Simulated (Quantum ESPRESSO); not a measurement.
# BaZrO3 (Pm-3m): zone-centre phonons

Aim: the zone-centre modes of BaZrO3 (Pm-3m).

Program: Quantum ESPRESSO 7.5. Level of theory: DFT PBE, scalar-relativistic, plane waves, GBRV ultrasoft pseudopotentials. Results are calculated unless marked as measured.

Experimental background.

“EXAFS study of lead-free relaxor ferroelectric BaTi(1-x)Zr(x)O3 at the Zr K-edge” (2006, arxiv:cond-mat/0602127) reports for BaZrO3, cubic perovskite, by X-ray diffraction (solid-state synthesised powder, 300 K): lattice constant a (cubic cell parameter) 4.192 ± 0.001 Å.

For BaZrO3, cubic perovskite (ceramic, earlier study, 300 K), “Broadband dielectric spectroscopy of Ba(Zr,Ti)O3: dynamics of relaxors and diffuse ferroelectrics” (2013, arxiv:1312.3131) quotes earlier work: static dielectric constant (static permittivity) about 36 [polycrystalline ceramic; value quoted from the authors' earlier paper].

## Step 1: The structure

It takes space group Pm-3m (No. 221, cubic). Conventional cell: a = 4.191 Å, b = 4.191 Å, c = 4.191 Å, α = 90.00°, β = 90.00°, γ = 90.00°. Nearest to Ba lie 12 O at 2.96 Å. Zr has 6 O at 2.10 Å nearest. O has 2 Zr at 2.10 Å and 4 Ba at 2.96 Å nearest. Farther neighbours and most contacts between anions are not listed.

## Step 2: A first look

A cheap run with smearing and empty bands tells whether the crystal has a gap, which decides between fixed occupations and smearing later on.

probe.in reads:

```
&CONTROL
  calculation = 'scf'
  prefix      = 'x'
  outdir      = './tmp'
  pseudo_dir  = './pseudo'
  tprnfor     = .true.
  tstress     = .true.
  verbosity   = 'high'
/
&SYSTEM
  ibrav       = 0
  nat         = 5
  ntyp        = 3
  ecutwfc     = 55.0
  ecutrho     = 440.0
  occupations = 'smearing'
  smearing    = 'gaussian'
  degauss     = 0.01
/
&ELECTRONS
  conv_thr         = 1.0d-07
  mixing_beta      = 0.7
  electron_maxstep = 100
/
ATOMIC_SPECIES
 Ba    137.3270  Ba.upf
 Zr     91.2240  Zr.upf
 O      15.9990  O.upf
CELL_PARAMETERS angstrom
     4.191340000    0.000000000    0.000000000
     0.000000000    4.191340000    0.000000000
     0.000000000    0.000000000    4.191340000
ATOMIC_POSITIONS crystal
 Ba     0.000000000   0.000000000   0.000000000
 Zr     0.500000000   0.500000000   0.500000000
 O      0.000000000   0.500000000   0.500000000
 O      0.500000000   0.000000000   0.500000000
 O      0.500000000   0.500000000   0.000000000
K_POINTS automatic
 4 4 4 0 0 0
```

Started as:

```console
OMP_NUM_THREADS=1 mpirun -n 4 pw.x -nk 4 -in probe.in > probe.out
```

What it wrote:

```text
[banners, grids, parts of the stress and lines that vanish by symmetry left out]
Program PWSCF v.7.5
     Message from routine setup:
     using ibrav=0 with symmetry is DISCOURAGED, use correct ibrav instead
[...]
kinetic-energy cutoff     =      55.0000  Ry
     charge density cutoff     =     440.0000  Ry
     scf convergence threshold =      1.0E-07
[...]
Exchange-correlation= SLA  PW   PBE  PBE
                           (   1   4   3   4   0   0   0)
[...]
48 Sym. Ops., with inversion, found
[...]
(     0          1          0      )
                  (     0          0          1      )
[...]
(  0.0000000  1.0000000  0.0000000 )
                  (  0.0000000  0.0000000  1.0000000 )
[...]
(     0         -1          0      )
                  (     0          0          1      )
[...]
( -1.0000000  0.0000000  0.0000000 )
                  (  0.0000000  1.0000000  0.0000000 )
[...]
number of k points=    10  Gaussian smearing, width (Ry)=  0.0100
[...]
End of self-consistent calculation
[...]
the Fermi energy is    11.4339 ev
!    total energy              =    -267.09971931 Ry
[...]
convergence has been achieved in   9 iterations
[...]
atom    1 type  1   force =     0.00000000    0.00000000    0.00000000
     atom    2 type  2   force =     0.00000000    0.00000000    0.00000000
     atom    3 type  3   force =     0.00000000    0.00000000    0.00000000
     atom    4 type  3   force =     0.00000000    0.00000000    0.00000000
     atom    5 type  3   force =     0.00000000    0.00000000    0.00000000
[...]
Total force =     0.000000     Total SCF correction =     0.000000
[...]
total   stress  (Ry/bohr**3)                   (kbar)     P=       44.57
[...]
XML data file, charge density, pseudopotentials, collected wavefunctions

   JOB DONE.
```

It took 13 s on 4 MPI ranks of Arm Neoverse V1, shared host.

Read from the output:

```yaml
volume_per_atom: 14.73 Å³
pressure: 4.457 GPa
gap_on_the_k_mesh: 3.229 eV
```

A gap of 3.2 eV opens on this mesh, so the crystal is taken as an insulator; the start stands at 4.5 GPa.

## Step 3: Relaxation

The relaxation runs at a cutoff a fifth above that of the response, since stress converges more slowly with the basis than frequencies do. Forces and stress are brought to rest with tight thresholds.

relax.in reads:

```
&CONTROL
  calculation   = 'vc-relax'
  prefix        = 'x'
  outdir        = './tmp'
  pseudo_dir    = './pseudo'
  tprnfor       = .true.
  tstress       = .true.
  forc_conv_thr = 2.0d-05
  etot_conv_thr = 1.0d-07
  nstep         = 40
/
&SYSTEM
  ibrav       = 0
  nat         = 5
  ntyp        = 3
  ecutwfc     = 66
  ecutrho     = 528.0
  occupations = 'fixed'
  nbnd        = 22
/
&ELECTRONS
  conv_thr         = 1.0d-11
  mixing_beta      = 0.7
  electron_maxstep = 100
/
&IONS
/
&CELL
  press_conv_thr = 0.2
/
ATOMIC_SPECIES
 Ba    137.3270  Ba.upf
 Zr     91.2240  Zr.upf
 O      15.9990  O.upf
CELL_PARAMETERS angstrom
     4.191340000    0.000000000    0.000000000
     0.000000000    4.191340000    0.000000000
     0.000000000    0.000000000    4.191340000
ATOMIC_POSITIONS crystal
 Ba     0.000000000   0.000000000   0.000000000
 Zr     0.500000000   0.500000000   0.500000000
 O      0.000000000   0.500000000   0.500000000
 O      0.500000000   0.000000000   0.500000000
 O      0.500000000   0.500000000   0.000000000
K_POINTS automatic
 6 6 6 0 0 0
```

Started as:

```console
OMP_NUM_THREADS=1 mpirun -n 4 pw.x -nk 4 -in relax.in > relax.out
```

What it wrote:

```text
[banners, grids, parts of the stress and lines that vanish by symmetry left out]
[banner, memory and clock lines left out]
Program PWSCF v.7.5

[...]
kinetic-energy cutoff     =      66.0000  Ry
     charge density cutoff     =     528.0000  Ry
     scf convergence threshold =      1.0E-11
[...]
energy convergence thresh.=      1.0E-07
     force convergence thresh. =      2.0E-05
     press convergence thresh. =      2.0E-01
     Exchange-correlation= SLA  PW   PBE  PBE
                           (   1   4   3   4   0   0   0)
[...]
48 Sym. Ops., with inversion, found
[...]
number of k points=    20
[...]
End of self-consistent calculation
[...]
highest occupied, lowest unoccupied level (ev):     9.9409   13.1758
!    total energy              =    -267.10107347 Ry
[...]
convergence has been achieved in  14 iterations
[...]
atom    1 type  1   force =     0.00000000    0.00000000    0.00000000
     atom    2 type  2   force =     0.00000000    0.00000000    0.00000000
     atom    3 type  3   force =     0.00000000    0.00000000    0.00000000
     atom    4 type  3   force =     0.00000000    0.00000000    0.00000000
     atom    5 type  3   force =     0.00000000    0.00000000    0.00000000
     Total force =     0.000000     Total SCF correction =     0.000000
[...]
total   stress  (Ry/bohr**3)                   (kbar)     P=       45.72
[...]
number of bfgs steps    =   0
[...]
CELL_PARAMETERS (angstrom)
[...]
ATOMIC_POSITIONS (crystal)
Ba               0.0000000000        0.0000000000        0.0000000000
Zr               0.5000000000        0.5000000000        0.5000000000
O                0.0000000000        0.5000000000        0.5000000000
O                0.5000000000        0.0000000000        0.5000000000
[...]
New effective cutoffs (rho, wfc):  519.25   64.96
[...]
End of self-consistent calculation
[...]
highest occupied, lowest unoccupied level (ev):     9.6361   12.8173
!    total energy              =    -267.10318168 Ry
[...]
convergence has been achieved in  10 iterations
[...]
atom    1 type  1   force =     0.00000000    0.00000000    0.00000000
     atom    2 type  2   force =     0.00000000    0.00000000    0.00000000
     atom    3 type  3   force =     0.00000000    0.00000000    0.00000000
     atom    4 type  3   force =     0.00000000    0.00000000    0.00000000
     atom    5 type  3   force =     0.00000000    0.00000000    0.00000000
     Total force =     0.000000     Total SCF correction =     0.000000
[...]
total   stress  (Ry/bohr**3)                   (kbar)     P=        8.20
[...]
number of bfgs steps    =   1
[...]
CELL_PARAMETERS (angstrom)
[...]
ATOMIC_POSITIONS (crystal)
[...]
New effective cutoffs (rho, wfc):  517.47   64.74
[...]
End of self-consistent calculation
[...]
highest occupied, lowest unoccupied level (ev):     9.5695   12.7385
!    total energy              =    -267.10325781 Ry
[...]
convergence has been achieved in  10 iterations
[...]
atom    1 type  1   force =     0.00000000    0.00000000    0.00000000
     atom    2 type  2   force =     0.00000000    0.00000000    0.00000000
     atom    3 type  3   force =     0.00000000    0.00000000    0.00000000
     atom    4 type  3   force =     0.00000000    0.00000000    0.00000000
[...]
Total force =     0.000000     Total SCF correction =     0.000000
[...]
total   stress  (Ry/bohr**3)                   (kbar)     P=        0.38
[...]
number of bfgs steps    =   2
[...]
CELL_PARAMETERS (angstrom)
[...]
ATOMIC_POSITIONS (crystal)
[...]
New effective cutoffs (rho, wfc):  517.39   64.72
[...]
End of self-consistent calculation
[...]
highest occupied, lowest unoccupied level (ev):     9.5662   12.7347
!    total energy              =    -267.10325798 Ry
[...]
convergence has been achieved in   8 iterations
[...]
Total force =     0.000000     Total SCF correction =     0.000000
[...]
total   stress  (Ry/bohr**3)                   (kbar)     P=        0.00
[...]
number of bfgs steps    =   3
[...]
small trust_radius: resetting bfgs history
[...]
CELL_PARAMETERS (angstrom)
[...]
ATOMIC_POSITIONS (crystal)
[...]
New effective cutoffs (rho, wfc):  517.39   64.72
[...]
End of self-consistent calculation
[...]
highest occupied, lowest unoccupied level (ev):     9.5662   12.7347
!    total energy              =    -267.10325798 Ry
[...]
convergence has been achieved in   3 iterations
[...]
atom    3 type  3   force =     0.00000000    0.00000000    0.00000000
     atom    4 type  3   force =     0.00000000    0.00000000    0.00000000
     atom    5 type  3   force =     0.00000000    0.00000000    0.00000000
     Total force =     0.000000     Total SCF correction =     0.000000
[...]
total   stress  (Ry/bohr**3)                   (kbar)     P=        0.00
[...]
bfgs converged in   5 scf cycles and   4 bfgs steps
[...]
End of BFGS Geometry Optimization
     Final enthalpy           =    -267.1032579790 Ry
     File ./tmp/x.bfgs deleted, as requested
[...]
CELL_PARAMETERS (angstrom)
[...]
ATOMIC_POSITIONS (crystal)
[...]
O                0.5000000000        0.0000000000        0.5000000000
O                0.5000000000        0.5000000000        0.0000000000
[...]
Final scf calculation at the relaxed structure.
[...]
kinetic-energy cutoff     =      66.0000  Ry
     charge density cutoff     =     528.0000  Ry
     scf convergence threshold =      1.0E-13
[...]
press convergence thresh. =      2.0E-01
     Exchange-correlation= SLA  PW   PBE  PBE
                           (   1   4   3   4   0   0   0)
[...]
48 Sym. Ops., with inversion, found
[...]
number of k points=    20
[...]
End of self-consistent calculation
[...]
highest occupied, lowest unoccupied level (ev):     9.5662   12.7347
!    total energy              =    -267.10327394 Ry
[...]
convergence has been achieved in  14 iterations
[...]
atom    1 type  1   force =     0.00000000    0.00000000    0.00000000
     atom    2 type  2   force =     0.00000000    0.00000000    0.00000000
     atom    3 type  3   force =     0.00000000    0.00000000    0.00000000
     atom    4 type  3   force =     0.00000000    0.00000000    0.00000000
     atom    5 type  3   force =     0.00000000    0.00000000    0.00000000
     Total force =     0.000000     Total SCF correction =     0.000000
[...]
total   stress  (Ry/bohr**3)                   (kbar)     P=        0.05
[...]
XML data file, charge density, pseudopotentials, collected wavefunctions
```

It took 2.2 min on 4 MPI ranks.

Step by step:

| step | energy less that of the first step (eV) | largest force (eV/Å) | pressure (GPa) | volume (Å³) |
| --- | --- | --- | --- | --- |
| 1 | 0.0000 | 0.0000 | 4.57 | 73.63 |
| 2 | -0.0287 | 0.0000 | 0.82 | 75.36 |
| 3 | -0.0297 | 0.0000 | 0.04 | 75.75 |
| 4 | -0.0297 | 0.0000 | 0.00 | 75.77 |
| 5 | -0.0297 | 0.0000 | 0.00 | 75.77 |
| 6 | -0.0299 | 0.0000 | 0.01 | 75.77 |

| conventional cell, symmetrised | before | after | change |
| --- | --- | --- | --- |
| a (Å) | 4.191 | 4.232 | +1.0 % |
| b (Å) | 4.191 | 4.232 | +1.0 % |
| c (Å) | 4.191 | 4.232 | +1.0 % |
| volume (Å³/atom) | 14.73 | 15.15 | +2.9 % |

The last row of the table of steps is pw.x's closing run on a basis chosen anew for the final cell, so its energy can jump.

Read from the output:

| Property | Result |
| --- | --- |
| volume per atom | 15.15 Å³ |
| pressure | 0.005 GPa |
| gap on the k-mesh | 3.168 eV |

The volume changes by +2.9 % from the cell with which this run began.

## Step 4: Self-consistent run for the response

Perturbation theory inherits every error of the wavefunctions, so the threshold is set near the limit of the arithmetic. With a gap, occupations are fixed, which also allows the response to an electric field.

scf.in reads:

```
&CONTROL
  calculation = 'scf'
  prefix      = 'x'
  outdir      = './tmp'
  pseudo_dir  = './pseudo'
  tprnfor     = .true.
  tstress     = .true.
/
&SYSTEM
  ibrav       = 0
  nat         = 5
  ntyp        = 3
  ecutwfc     = 55.0
  ecutrho     = 440.0
  occupations = 'fixed'
  nbnd        = 22
/
&ELECTRONS
  conv_thr         = 1.0d-12
  mixing_beta      = 0.7
  electron_maxstep = 100
/
ATOMIC_SPECIES
 Ba    137.3270  Ba.upf
 Zr     91.2240  Zr.upf
 O      15.9990  O.upf
CELL_PARAMETERS angstrom
     4.231512285    0.000000000    0.000000000
     0.000000000    4.231512285    0.000000000
     0.000000000    0.000000000    4.231512285
ATOMIC_POSITIONS crystal
 Ba     0.000000000   0.000000000   0.000000000
 Zr     0.500000000   0.500000000   0.500000000
 O      0.000000000   0.500000000   0.500000000
 O      0.500000000   0.000000000   0.500000000
 O      0.500000000   0.500000000   0.000000000
K_POINTS automatic
 6 6 6 0 0 0
```

Started as:

```console
OMP_NUM_THREADS=1 mpirun -n 4 pw.x -nk 4 -in scf.in > scf.out
```

What it wrote:

```text
[banners, grids, parts of the stress and lines that vanish by symmetry left out]
[banner, memory and clock lines left out]
Program PWSCF v.7.5

[...]
kinetic-energy cutoff     =      55.0000  Ry
     charge density cutoff     =     440.0000  Ry
     scf convergence threshold =      1.0E-12
[...]
Exchange-correlation= SLA  PW   PBE  PBE
                           (   1   4   3   4   0   0   0)
[...]
48 Sym. Ops., with inversion, found
[...]
number of k points=    20
[...]
End of self-consistent calculation
[...]
highest occupied, lowest unoccupied level (ev):     9.5662   12.7348
!    total energy              =    -267.10264299 Ry
[...]
convergence has been achieved in  14 iterations
[...]
atom    1 type  1   force =     0.00000000    0.00000000    0.00000000
     atom    2 type  2   force =     0.00000000    0.00000000    0.00000000
     atom    3 type  3   force =     0.00000000    0.00000000    0.00000000
     atom    4 type  3   force =     0.00000000    0.00000000    0.00000000
     atom    5 type  3   force =     0.00000000    0.00000000    0.00000000
     Total force =     0.000000     Total SCF correction =     0.000000
[...]
total   stress  (Ry/bohr**3)                   (kbar)     P=       -1.19
[...]
XML data file, charge density, pseudopotentials, collected wavefunctions
```

Run time: 22 s. Hardware: 4 MPI ranks.

This step gave:

* pressure: -0.119 GPa
* gap on the k-mesh: 3.169 eV

The cell stands at -0.12 GPa, close enough for phonons.

[end of part 1 of 6]

[Host names and launcher messages were left out of these logs when they were recorded.]

[Logs are printed without paths, hosts, clocks, repeated set-up lines and the standing remarks that a program may print on its own settings, such as how far it seeks lower states.]

[Hosts, paths, dates, database ids (printed as entryN), source tags and the programs' standing remarks are cut or masked in the printed files.]
